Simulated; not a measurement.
# CaHBr (layers cut from the bulk crystal): band gap by G0W0 on PBEsol, part 2 of 2

How far does one-shot GW move the PBEsol gap of CaHBr (layers cut from the bulk crystal)?

PBEsol, then G0W0 on it, plane waves, PAW. Known limits of the many-body steps: not at the basis limit; coarse mesh for a sheet; no spin-orbit coupling.

So far. Step 3 (Bands along the symmetry lines): The gap is indirect, with the least direct gap 0.014 eV higher.

## Step 4: G0W0 on the 4×4×1 mesh

G0W0 replaces the xc potential by the self-energy, built once from these orbitals. Only a window of levels is corrected, while the sums run over the empty bands that the input names.

This step: G0W0 on PBEsol, plane waves, PAW.

Input file input.yaml:

```yaml
crystal:
  lattice:
    - [3.7301671325, 0.0, 0.0]
    - [0.0, 3.7301671325, 0.0]
    - [0.0, 0.0, 33.7]
  atoms:
    - { symbol: Br, position: [0.0, 0.5, 0.4221900662] }
    - { symbol: Ca, position: [0.5, 0.0, 0.4620996269] }
    - { symbol: H, position: [0.5, 0.5, 0.5] }
    - { symbol: H, position: [0.0, 0.0, 0.5] }
    - { symbol: Ca, position: [0.0, 0.5, 0.5379003731] }
    - { symbol: Br, position: [0.5, 0.0, 0.5778099338] }
  periodic: [true, true, false]
kpoints:
  mp_grid: { grid: [4, 4, 1] }
hamiltonian:
  xc: pbesol
scf:
  occupations: { method: fixed }
  convergence: { dr2_threshold: 1.0e-10 }
gw:
  n_empty_bands: 557
  ecut_chi: 65.0
  qp_bands: [v2, c2]
  qp_kpoints: band_edges
  screening: { model: contour_deformation }
```

Started as:

```
$ dft run input.yaml --threads 8 --pin off --max-ram 17510MiB --backend cpu --events-out ev --progress --plain --runs-dir out
```

Numbers of over 12 decimals in the logs are rounded to 6 here.

Output:

```text
[...]
Crystal: 6 atoms, lattice volume = 468.907 Å³
Basis set: ecut = 420 eV, 9161 PW (Γ)
Bands: 24, of which v1, the nominal top of the filled ones, is band 18 counted from 1 (17 counted from 0)
Symmetry: 16 space group operations
[...]
k-points: 6 of 16
[...]
SCF iter   1: F=—  HF=-9099.871302 eV  |F-HF|=—  |Δ(HF+E_count)|=         —  Δρ=2.55e-3  dr2=2.54e-2  ethr=1.77e-3  ⟨swp⟩=10.0  Hψ=949  notcnv=0  defer=25
[...]
SCF iter   9: F=-9099.864812 eV  HF=-9099.864812 eV  |F-HF|=5.82e-11  |Δ(HF+E_count)|=  1.00e-10  Δρ=3.67e-8  dr2=5.91e-12  ethr=1.00e-12  ⟨swp⟩=47.0  Hψ=1614  notcnv=0
SCF 1 converged in 9 iterations: F = -9099.864812 eV  dr2 = 5.91e-12
[...]
G₀W₀ screening: q 1/6
[... further progress lines ...]
SCF converged after 9 iterations
Free energy (F): -9099.864812 eV
[...]
Internal energy: -9099.864812 eV  (E = F + TS)
E sigma→0 (E₀):  -9099.864812 eV
Fermi energy:    -6.772388 eV
[...]
--- Band table (eV; the first three rows and the last of 6) ---
  k-point 0: bands = [... 14 lower, -7.5195, -7.5195, -7.2829, -6.7724, -2.6957, -1.9617 (-1.9617°), -1.3193, -1.1267, ... 2 higher]
  k-point 1: bands = [... 14 lower, -7.5221, -7.4997, -7.1151, -6.9356, -2.0891, -2.0545, -1.4110, -1.2969 (-1.2969°), ... 2 higher]
  k-point 2: bands = [... 14 lower, -7.5011, -7.5011, -7.2657, -7.2657, -2.0769, -2.0769, -0.9791, -0.9791, ... 2 higher]
  k-point 5: bands = [... 14 lower, -8.1643, -8.1643, -7.6908, -7.6908, -2.1701, -2.1701, -0.4701, -0.4701, ... 2 higher]
  ° read free of the cell's end (the report's vacuum.weakly_bound_levels)
--- G₀W₀: contour deformation, 6 samples at zero and on the imaginary axis and 1 off it, 16 q-points, 557 empty bands' worth ---
  eigenvalues of the whole cell's RPA ε∞ on this k-mesh (on a slab, of 1 + 4πα/V) = 1.1748, 1.6940, 1.6940; static W/v taken at q = 0 is 0.695256
  bands read: the sum over 575 bands ends inside a degenerate multiplet in 4 slots, whose members it reads at an even weight; the widest, k=0: bands 575 to 576 (counted from 1) at 1/2 each
  gw.qp_kpoints: band_edges: 6 of 6 stored k-points solved, in 2 passes; an edge of the gap read off the rows below is read off those points alone
    ik  band        ε_KS         Σx   Σc(E_QP)       V_xc       Z   E_QP_lin       E_QP  E_QP is
     0    17     -7.2829   -17.7038     2.1749   -14.1344  0.7929    -8.7078    -8.6774  root
     0    18     -6.7724   -14.4733     1.6078   -11.7062  0.7918    -7.9482    -7.9317  root
     0    19     -2.6957    -6.7029    -3.9997   -12.4579  0.8151    -0.8984    -0.9404  root
     0    20     -1.9617    -5.9443    -3.3708   -10.6071  0.8333    -0.6487    -0.6697  root
     1    17     -7.1151   -18.0617     2.1886   -14.4992  0.7927    -8.5175    -8.4890  root
     1    18     -6.9356   -15.3094     1.8910   -12.1486  0.7901    -8.2270    -8.2053  root
     1    19     -2.0891    -6.9796    -4.1084   -12.9077  0.8097    -0.2185    -0.2694  root
     1    20     -2.0545    -6.6707    -4.0684   -12.5017  0.8127    -0.2452    -0.2919  root
     2    17     -7.2657   -17.1446     2.1591   -13.6273  0.7892    -8.6522    -8.6241  root
     2    18     -7.2657   -17.1446     2.1591   -13.6273  0.7892    -8.6522    -8.6241  root
     2    19     -2.0769    -6.3792    -4.1615   -12.3308  0.8108    -0.2365    -0.2868  root
     2    20     -2.0769    -6.3792    -4.1615   -12.3308  0.8108    -0.2365    -0.2868  root
     3    17     -7.1552   -18.0122     2.1748   -14.4894  0.7912    -8.5307    -8.5032  root
     3    18     -7.1531   -15.4114     2.0403   -12.0618  0.7866    -8.4867    -8.4623  root
     3    19     -1.9495    -7.0370    -4.0310   -12.8286  0.8108    -0.1426    -0.1889  root
     3    20     -1.5890    -6.1781    -4.1872   -12.1517  0.8110     0.2496     0.1974  root
     4    17     -7.4201   -16.9006     2.1989   -13.3502  0.7860    -8.8002    -8.7716  root
     4    18     -7.4201   -16.9006     2.1989   -13.3502  0.7860    -8.8002    -8.7716  root
     4    19     -1.7876    -6.5996    -4.1403   -12.4545  0.8090    -0.0266    -0.0731  root
     4    20     -1.7876    -6.5996    -4.1403   -12.4545  0.8090    -0.0266    -0.0731  root
     5    17     -7.6908   -15.7029     2.3829   -11.9155  0.7790    -9.1269    -9.0952  root
     5    18     -7.6908   -15.7029     2.3829   -11.9155  0.7790    -9.1269    -9.0952  root
     5    19     -2.1701    -6.4856    -3.7702   -11.6858  0.8181    -0.7126    -0.7402  root
     5    20     -2.1701    -6.4856    -3.7702   -11.6858  0.8181    -0.7126    -0.7402  root
```

Wall time 70 s (8 threads of Arm Neoverse V2, shared host); peak memory 5.9 GiB.

This step gave:

```yaml
bands_summed: 575
plane_waves_in_the_screening_matrix: 609
q_points_in_the_mesh: 16
g0w0_gap_on_the_mesh: 6.991 eV
k_of_the_valence_top: 0, 0, 0
k_of_the_conduction_bottom: 0, 0, 0
starting_gap_on_the_mesh: 4.077 eV
z_at_the_valence_top: 0.7918
z_at_the_conduction_bottom: 0.8151
least_direct_g0w0_gap_on_the_computed_points: 6.991 eV
```

The gap on the mesh goes from 4.08 eV to 6.99 eV, a correction of +2.91 eV. Between the two edge states, bare exchange in place of the xc potential would open the gap by 8.52 eV, and correlation takes back 5.61 eV.

Limits: finite bands, cutoff and mesh; coarse mesh for a sheet; no spin-orbit coupling. v1 is the top filled band, c1 the lowest empty one. The levels before and after the correction (eV, zero at the valence-band top of each column):

```
           conduction bottom  valence top
Kohn-Sham               4.08         0.00
     G0W0               6.99         0.00
```

```
           level  occupation  energy (eV)
Kohn-Sham   Γ v2           2       -0.510
Kohn-Sham   Γ v1           2        0.000
Kohn-Sham   Γ c1           0        4.077
Kohn-Sham   Γ c2           0        4.811
     G0W0   Γ v2           2       -0.746
     G0W0   Γ v1           2        0.000
     G0W0   Γ c1           0        6.991
     G0W0   Γ c2           0        7.262
```

How the two edges are built up, in eV (the quasiparticle level is the starting level plus Σx plus Σc less Vxc):

```
 run               edge  start      Σx     Σc     Vxc     Z     QP
G0W0        valence top  -6.77  -14.47   1.61  -11.71  0.79  -7.93
G0W0  conduction bottom  -2.70   -6.70  -4.00  -12.46  0.82  -0.94
```

The mesh misses an edge: the PBEsol gap is 4.08 eV on it and 4.06 eV over path and its own mesh together. Taking the shift of +2.91 eV as rigid gives 6.98 eV for the zone.

## Step 5: What spin-orbit coupling does to the gap

The many-body steps leave out spin-orbit coupling, so its effect is taken from a two-component run, with twice the bands.

This step: DFT, PBEsol with spin-orbit coupling, plane waves, PAW.

input.yaml, the sections that differ from step 4:

```yaml
kpoints:
  mp_grid: { grid: [6, 6, 1] }
  band_path:
    path: [[0, 0, 0], [0.5, 0, 0], [0.5, 0.5, 0], [0, 0.5, 0], [0, 0, 0]]
    npoints: 10
scf:
  occupations: { method: fixed }
  n_extra_bands: 12
magnetization:
  noncollinear: true
  spin_orbit: true
output:
  eigenvalues: true
  forces: true
  stress: true
  write_density: true
  write_potential: true
  elf: true
  volumetric_format: npy
# crystal, hamiltonian: as in step 4
# gw: removed
```

Output:

```text
[...]
non-collinear run that drives no moment, with spin-orbit: no starting moment large enough to seed its density (crystal.atoms[].spin), no starting occupations that ask for one, no magnetisation constraint and no magnetic field, so the semilocal B_xc is pinned to zero
Crystal: 6 atoms, lattice volume = 468.907 Å³
Basis set: ecut = 420 eV, 9161 PW (Γ), exchange–correlation on 50×50×480 points (8 copies of the dense FFT grid, shifted against one another)
Bands: 48, of which v1, the nominal top of the filled ones, is band 36 counted from 1 (35 counted from 0)
Symmetry: 16 space group operations + 16 with time reversal
[...]
k-points: 10 of 36
Projection manifold: j_resolved (fully-relativistic pseudo-atomic orbitals)
[...]
SCF iter   1: F=—  HF=-9101.934413 eV  |F-HF|=—  |Δ(HF+E_count)|=         —  Δρ=2.13e-2  dr2=4.44e0  dr2_m=0.00e0 (ungated)  ethr=3.10e-3  |M|=0.00e0 ∫|m|=0.00e0 μB  |m|>n=0.0e0 m-floor=0.0e0 τ_xc=0.0e0  β_m=0.30  ⟨swp⟩=15.0  Hψ=1740  notcnv=0  defer=88
[...]
spin=Noncollinear: Resta preconditioning applied to the charge; magnetization (m_x, m_y, m_z) channels mix plain (no charge-response kernel on spin).
SCF iter   2: F=—  HF=-9100.888418 eV  |F-HF|=—  |Δ(HF+E_count)|=    1.05e0  Δρ=1.23e-2  dr2=8.72e-1  dr2_m=0.00e0 (ungated)  ethr=3.10e-3  |M|=0.00e0 ∫|m|=0.00e0 μB  |m|>n=0.0e0 m-floor=0.0e0 τ_xc=0.0e0  β_m=0.40  ⟨swp⟩=6.0  Hψ=571  notcnv=0  defer=86
[...]
site 1: m = (+0.0000, +0.0000, +0.0000) μB, |m| = 0.0000 μB  (R = 0.93 Å)
  site 2: m = (+0.0000, +0.0000, +0.0000) μB, |m| = 0.0000 μB  (R = 0.93 Å)
  site 3: m = (+0.0000, +0.0000, +0.0000) μB, |m| = 0.0000 μB  (R = 0.93 Å)
  site 4: m = (+0.0000, +0.0000, +0.0000) μB, |m| = 0.0000 μB  (R = 0.93 Å)
  site 5: m = (+0.0000, +0.0000, +0.0000) μB, |m| = 0.0000 μB  (R = 1.22 Å)
Free energy (F): -9100.647578 eV
[...]
Internal energy: -9100.647578 eV  (E = F + TS)
E sigma→0 (E₀):  -9100.647578 eV
Fermi energy:    -6.771361 eV
[...]
--- Forces (eV/Å), atoms counted from 1 ---
  atom   1  Br     0.00000000     0.00000000    -0.05916427
  atom   2  Ca     0.00000000     0.00000000    -0.04213830
  atom   3  H      0.00000000     0.00000000    -0.00000000
  atom   4  H      0.00000000     0.00000000     0.00000000
  atom   5  Ca     0.00000000     0.00000000     0.04213830
  atom   6  Br     0.00000000     0.00000000     0.05916427
  max |Σ_I F_I| component: 6.94e-18 eV/Å
--- 2D stress c σ (N/m, compression-positive) ---
        1.119789       0.000000       0.000000
        0.000000       1.119789       0.000000
        0.000000       0.000000       0.000000
  P = ½ c Tr σ = 1.1198 N/m
--- Band table (eV; the first three rows and the last of 10) ---
  k-point 0: bands = [... 32 lower, -7.2063, -7.2063, -6.7714, -6.7714, -2.6952, -2.6952, -1.9615 (-1.9615°), -1.9615 (-1.9615°), ... 8 higher]
  k-point 1: bands = [... 32 lower, -7.0886, -7.0886, -6.7904, -6.7904, -2.2901, -2.2901, -1.9221, -1.9221, ... 8 higher]
  k-point 2: bands = [... 32 lower, -7.1268, -7.1268, -7.0856, -7.0856, -2.1443, -2.1443, -1.9396, -1.9396, ... 8 higher]
  k-point 9: bands = [... 32 lower, -7.6888, -7.6888, -7.6888, -7.6888, -2.1704, -2.1704, -2.1704, -2.1704, ... 8 higher]
  ° read free of the cell's end (the report's vacuum.weakly_bound_levels)
[key lines of the parts left out:]
SCF converged after 8 iterations
Magnetization: |M| = 0.0000 μB,  M = (+0.0000, +0.0000, +0.0000) μB
```

Run time: 27 s. Hardware: 8 threads; peak memory 2.6 GiB.

This step gave:

| Item | Value |
| --- | --- |
| filled bands | 36 |
| gap | 4.058 eV |
| valence top at | k = (0.100, 0.000, 0.000) |
| conduction bottom at | Γ |
| least direct gap | 4.076 eV |
| cell height | 33.70 Å |
| thickness between outer atoms | 5.244 Å |
| ionisation potential (top face) | 6.754 eV |
| electron affinity (top face) | 2.695 eV |

The gap is that of PBEsol.

With spin-orbit coupling the PBEsol gap goes from 4.062 eV to 4.058 eV, a change of −0.003 eV, read at the same corners and edge points and on the mesh. Added to the G0W0 gap, 6.976 eV (6.991 eV on the mesh, less 0.015 eV for edges off it), it gives 6.973 eV.

## Step 6: What came out

```
PBEsol gap                           : 4.06 eV, indirect (only 14 meV under the direct gap)
G0W0 gap on the mesh                 : 6.99 eV, from k = Γ to k = Γ
G0W0 gap over the zone (rigid shift) : 6.98 eV
with the spin-orbit change           : 6.97 eV
GW settings                          : 4×4×1 mesh, 557 empty bands, screening to 65 eV
known limits                         : not at the basis limit; coarse mesh for a sheet
```

G0W0 changes the gap by +2.91 eV, from 4.08 eV to 6.99 eV on the mesh: the valence edge shifts by −1.16 eV and the conduction edge by +1.76 eV on the run's own scale; in a sheet such absolute shifts are far from their band limit. Z is 0.79 and 0.82 at the edges, as usual for well-defined quasiparticles. The GW step took 70 s, about 25 times the 2.8 s of the PBEsol step. The run is at finite bands, cutoff and mesh; with a second rung (575 bands and 65 eV gave 6.99 eV, 1043 bands and 97.5 eV 7.06 eV), a line in one over the bands estimates the limit at 7.14 eV on this mesh. The mesh in the plane is coarse for a sheet; gap and any exciton binding can still move on denser ones.

[Paths, hosts, dates, memory and timing lines, banners, echoed tables and standing remarks are left out of the program output.]

[Logs are printed without paths, hosts, clocks, repeated set-up lines and the standing remarks that a program may print on its own settings, such as how far it seeks lower states.]

[Runs of the session that timed out or met a known fault of the program may be left out.]

[Cells called generated may have been cut or substituted from an entry of the Crystallography Open Database or the Materials Project.]

[Hosts, paths, dates, database ids (printed as entryN), source tags and the programs' standing remarks are cut or masked in the printed files.]
